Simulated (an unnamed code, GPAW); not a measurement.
**Polarisability and absorbance of two-dimensional ZnCl2 (model structure)**

Wanted: the polarisability per area and the absorbance of a ZnCl2 (model structure) sheet. The cell was made here by substitution or stacking, whether or not such a phase is known. The cell is first relaxed with the unnamed code.

Method: DFT, PBE, plane-wave PAW (GPAW data sets), scalar-relativistic, RPA, optical limit, in GPAW 26.7.0.

This is a report of a sequence of runs, with most program output left out.

### Step 1. Starting point

The cell holds 3 atoms: 1 Zn and 2 Cl. Cell: a = 3.638 Å, b = 3.638 Å, c = 29.221 Å, α = 90.0°, β = 90.0°, γ = 60.2°. All Cd replaced by Zn in a single layer of CdCl2. Vacuum lies along c. The height across the vacuum is the one that the program set for its solve, not the one typed.

### Step 2. Relaxation

The structure was built or cut out here, so it is relaxed before any spectrum is computed.

This step: DFT, PBE, plane-wave PAW, default files, scalar-relativistic, relaxation (unnamed code).

The input, input.yaml:

```yaml
crystal:
  lattice:
    - [3.63839515, 0.0, 0.0]
    - [1.80702624, 3.15763662, 0.0]
    - [0.0, 0.0, 18.87396684]
  atoms:
    - { symbol: Zn, position: [0.66717091, 0.66549302, 0.5] }
    - { symbol: Cl, position: [-5.0e-09, 5.0e-09, 0.57180388] }
    - { symbol: Cl, position: [0.334341825, 0.330986035, 0.42819612] }
  periodic: [true, true, false]
kpoints:
  mp_grid: { grid: [7, 7, 1] }
scf:
  occupations: { method: fermi_dirac, width: 0.05 }
hamiltonian:
  xc: pbe
output:
  forces: true
  stress: true
relax:
  f_tol: 0.02
  max_steps: 50
  cell: {}
```

Run with:

```
> dft run input.yaml --threads 1 --pin off --max-ram 4096MiB --backend cpu --events-out ev --progress --plain --runs-dir out
```

Elapsed: 52 s, on 1 thread of Arm Neoverse V1, shared host; peak memory 0.52 GiB.

With the open boundary the program solves in a cell lengthened to 29.2 Å along the normal; volumes below are of that cell.

Step by step:

| step | energy less that of the first step (eV) | largest force component (eV/Å) | volume (Å³) |
| --- | --- | --- | --- |
| 1 | 0.0000 | 0.0235 | 335.71 |
| 2 | -0.0040 | 0.0380 | 331.75 |
| 3 | 0.0035 | 0.2611 | 326.59 |
| 4 | -0.0054 | 0.0031 | 329.23 |
| 5 | -0.0056 | 0.0016 | 328.17 |
| 6* | -0.0051 | 0.0016 | 328.17 |

Relaxation steps marked * repeat the geometry before them on a plane-wave basis chosen anew for their cell, so energy and pressure can jump there. Relaxation step 3 was tried and not accepted.

Forces are held to the 2 operations that the run works with; a distortion that breaks them can't arise in this run.

| cell as run | before | after | change |
| --- | --- | --- | --- |
| a (Å) | 3.638 | 3.601 | -1.0 % |
| b (Å) | 3.638 | 3.599 | -1.1 % |
| γ (°) | 60.22 | 60.05 | -0.3 % |

The atoms that moved most (Å, along periodic axes as changes of fractional coordinates times the final cell, across vacuum about the mean position):

| atom | dx | dy | dz | length |
| --- | --- | --- | --- | --- |
| Cl2 | -0.002 | -0.004 | 0.013 | 0.013 |
| Cl3 | 0.002 | 0.004 | -0.013 | 0.013 |

The relaxed structure:

```xyz
3
Lattice="3.6012 0.0047 0.0000 1.7926 3.1209 0.0000 0.0000 0.0000 29.2209" Properties=species:S:1:pos:R:3
Zn    3.5956    2.0800    9.4370
Cl   -0.0021   -0.0036   10.8048
Cl    1.7995    1.0382    8.0692
```

The relaxation ends with a largest force component of 0.0016 eV/Å.

### Step 3. Ground state

The self-consistent density comes first; it also tells whether there is a gap, which decides the occupations and the need for a Drude term.

This step: DFT, PBE, plane-wave PAW (GPAW data sets), scalar-relativistic, ground state (GPAW 26.7.0).

The cell differs from the one that the last finished run ended in (c 29.221 → 18.874 Å).

The input, gs.py:

```python
from ase import Atoms
from ase.dft.bandgap import bandgap
from gpaw import GPAW, PW, FermiDirac

atoms = Atoms(['Zn', 'Cl', 'Cl'],
              cell=[[3.601201651600, 0.004654571700, 0.000000000000],
                    [1.792593453200, 3.120863239100, 0.000000000000],
                    [0.000000000000, 0.000000000000, 18.873966840000]],
              scaled_positions=[[0.667170910000, 0.665493020000, 0.500000000000],
                                [0.999993812300, 0.998836048200, 0.572471429500],
                                [0.334348007700, 0.332149991800, 0.427528570500]],
              pbc=[True, True, False])
atoms.calc = GPAW(mode=PW(500), xc='PBE', kpts={'size': (7, 7, 1), 'gamma': True},
                  occupations=FermiDirac(0.05), maxiter=150, txt='gs.txt')
print('energy (eV)', atoms.get_potential_energy())
print('Fermi level (eV)', atoms.calc.get_fermi_level())
print('valence electrons', atoms.calc.get_number_of_electrons())
print('gap (eV)', bandgap(atoms.calc, output=None)[0])
print('direct gap (eV)', bandgap(atoms.calc, direct=True, output=None)[0])
atoms.calc.write('gs.gpw')
```

Run with:

```
> OMP_NUM_THREADS=1 python gs.py
```

Numbers from this step:

```
energy                 : -8.051 eV
Fermi energy           : -2.472 eV
gap on the k-mesh      : 4.468 eV
direct gap on the mesh : 4.477 eV
electrons              : 26
```

There is a gap, 4.47 eV on this mesh (points off the mesh can give less), so no carriers' term is needed.

### Step 4. Bands for the response

The response needs many more empty bands than the density does.

This step: DFT, PBE, plane-wave PAW (GPAW data sets), scalar-relativistic, bands at fixed density (GPAW 26.7.0).

The input, nscf.py:

```python
from ase.dft.bandgap import bandgap
from gpaw import GPAW, FermiDirac

calc = GPAW('gs.gpw').fixed_density(kpts={'size': (18, 18, 1), 'gamma': True}, nbands=56, convergence={'bands': 50},
                                    occupations=FermiDirac(0.001), txt='nscf.txt')
print('gap (eV)', bandgap(calc, output=None)[0])
print('direct gap (eV)', bandgap(calc, direct=True, output=None)[0])
print('top band over the Fermi level (eV)', min(calc.get_eigenvalues(kpt=k)[49] for k in range(len(calc.get_ibz_k_points()))) - calc.get_fermi_level())
calc.write('full.gpw', mode='all')
```

Run with:

```
> OMP_NUM_THREADS=1 python nscf.py
```

Read-outs, printed or worked out from the files:

```
gap on the k-mesh : 4.467 eV
```

### Step 5. Dielectric function, RPA

Transitions between filled and empty bands, summed over the zone, give the optical response, so mesh, band count and broadening shape it.

The induced potential is part of this response.

This step: DFT, PBE, plane-wave PAW (GPAW data sets), scalar-relativistic, RPA, optical limit (GPAW 26.7.0).

The input, df.py:

```python
from gpaw.response.df import DielectricFunction

df = DielectricFunction('full.gpw', frequencies={'type': 'nonlinear', 'domega0': 0.03, 'omega2': 8},
                        ecut=60,
                        eta=0.2,
                        nbands=50,
                        truncation='2D',
                        txt='df.txt')
for direction in ['x', 'z']:
    df.get_polarizability(xc='RPA', direction=direction, filename=f'df_{direction}.csv')
```

Run with:

```
> OMP_NUM_THREADS=1 python df.py
```

This step gave:

* static polarisability along x: 1.170 Å
* strongest absorbance peak: 7.627 eV
* peak absorbance: 12.40 %

Some rows of df_x.csv (energy; Re and Im without local fields; Re and Im with them):

```text
0.000000, 1.407810, 0.000000, 1.169607, -0.000000
0.460735, 1.412590, 0.004182, 1.173512, 0.003418
0.943989, 1.428165, 0.008821, 1.186245, 0.007214
1.451455, 1.457224, 0.014312, 1.210022, 0.011720
1.984998, 1.504185, 0.021326, 1.248515, 0.017502
2.546682, 1.576716, 0.031168, 1.308139, 0.025676
3.138794, 1.689454, 0.046866, 1.401286, 0.038874
3.763875, 1.875542, 0.077853, 1.556544, 0.065511
4.424758, 2.238450, 0.184590, 1.865748, 0.162288
5.124608, 2.547644, 0.865229, 2.083360, 0.797669
5.866977, 2.785834, 1.362054, 2.121654, 1.087666
6.655862, 1.588755, 2.508814, 1.392297, 2.095455
7.495775, 1.271131, 3.469661, 1.136006, 2.810484
8.391833, -0.026833, 1.608977, -0.344436, 1.405065
9.349861, 0.153096, 2.125804, -0.009493, 1.460421
10.376517, -0.397777, 2.251625, -0.054025, 1.551862
11.479449, -0.900220, 1.748020, -0.292833, 1.287374
12.667487, -0.870984, 1.162642, -0.440669, 0.974765
13.950874, -0.779476, 0.735652, -0.541528, 0.667997
```

The absorbance of the free sheet, E ∥ x has structure finer than the step of the table below, so its rows give means over 0.5 eV, whole bins alone (the curve runs from 0 to 15.0 eV). Peaks (eV: height): 7.61: 12.4, 10.38: 9.28.

Values under the direct gap are tails of Lorentzian lines. Absorbance of the free sheet, E ∥ x against photon energy; means over each step:

```
photon energy (eV)  absorbance of the free sheet, E ∥ x (%)
               0.5                                  0.00129
               1.0                                  0.00502
               1.5                                   0.0118
               2.0                                   0.0228
               2.5                                   0.0400
               3.0                                   0.0679
               3.5                                    0.117
               4.0                                    0.221
               4.5                                    0.597
               5.0                                     2.05
               5.5                                     3.24
               6.0                                     4.70
               6.5                                     8.10
               7.0                                     8.06
               7.5                                     11.3
               8.0                                     10.6
               8.5                                     6.99
               9.0                                     7.05
               9.5                                     7.51
              10.0                                     7.74
              10.5                                     9.01
              11.0                                     7.65
              11.5                                     8.35
              12.0                                     7.34
              12.5                                     7.31
              13.0                                     6.98
              13.5                                     6.74
              14.0                                     5.60
              14.5                                     5.55
```

Values under the direct gap are tails of Lorentzian lines. Im polarisability per area against photon energy; read off at these points:

```csv
photon energy (eV),E ∥ x (Å),E ∥ z (Å)
0.00,0,0
0.50,0.00372,2.3e-4
1.00,0.00768,4.6e-4
1.50,0.0122,7.0e-4
2.00,0.0177,9.7e-4
2.50,0.0249,0.00126
3.00,0.0351,0.00162
3.50,0.0516,0.00206
4.00,0.0843,0.00268
4.50,0.192,0.00379
5.00,0.692,0.00739
5.50,0.982,0.0197
6.00,1.19,0.0266
6.50,2.21,0.0279
7.00,1.90,0.0281
7.50,2.82,0.0239
7.61,2.93,0.0277
8.00,2.43,0.0577
8.50,1.32,0.101
9.00,1.29,0.0963
9.28,1.48,0.105
9.50,1.34,0.120
10.00,1.29,0.109
10.38,1.55,0.111
10.50,1.51,0.114
11.00,1.14,0.151
11.50,1.28,0.160
12.00,1.01,0.151
12.50,1.01,0.134
13.00,0.903,0.123
13.50,0.854,0.147
14.00,0.654,0.216
14.50,0.643,0.235
```

The Re polarisability per area by photon energy:

```csv
photon energy (eV),E ∥ x (Å),E ∥ z (Å)
0.0,1.17,0.300
0.5,1.17,0.300
1.0,1.19,0.301
1.5,1.21,0.302
2.0,1.25,0.304
2.5,1.30,0.307
3.0,1.38,0.311
3.5,1.48,0.315
4.0,1.64,0.321
4.5,1.92,0.329
5.0,2.16,0.340
5.5,1.97,0.349
6.0,2.25,0.343
6.5,1.61,0.355
7.0,1.29,0.358
7.5,1.12,0.384
8.0,-0.292,0.413
8.5,-0.177,0.393
9.0,0.165,0.389
9.5,-0.0707,0.394
10.0,0.140,0.370
10.5,-0.181,0.396
11.0,-0.283,0.403
11.5,-0.308,0.383
12.0,-0.456,0.365
12.5,-0.402,0.371
13.0,-0.448,0.403
13.5,-0.521,0.459
14.0,-0.528,0.475
14.5,-0.450,0.461
```

### Step 6. Results

```json
{
  "static polarisability along x": "1.17 Å",
  "strongest absorbance peak": "7.63 eV",
  "peak absorbance": "12.4 %"
}
```

What this shows: At this level (PBE, RPA) the ZnCl2 sheet has a static in-plane polarisability of 1.17 Å and absorbs 0.0 % of green light at normal incidence. In the base run the highest peak of the absorbance is 12.4 % of normally incident light, at 7.63 eV (E ∥ x, up to 15 eV). On the mesh the gap is 4.47 eV and the least direct gap 4.48 eV. Excitons and phonon-assisted transitions are missing; PBE gaps are as a rule too small, which pulls the onset down and the polarisability up. The sum runs over mesh points, so small or evenly spaced maxima can still be ripples of the mesh. GPAW gives the polarisability directly, with the Coulomb interaction cut off across the sheet. In this version of GPAW the matrix elements of the optical limit are incomplete, which can lower ε − 1 by up to a tenth where first-row anions or d states rule, and shift it by more in d metals.

[Machine, clock and banner lines and Python warnings are left out of the logs.]

[Logs are printed without paths, hosts, clocks, repeated set-up lines and the standing remarks that a program may print on its own settings, such as how far it seeks lower states.]

[Hosts, paths, dates, database ids (printed as entryN), source tags and the programs' standing remarks are cut or masked in the printed files.]
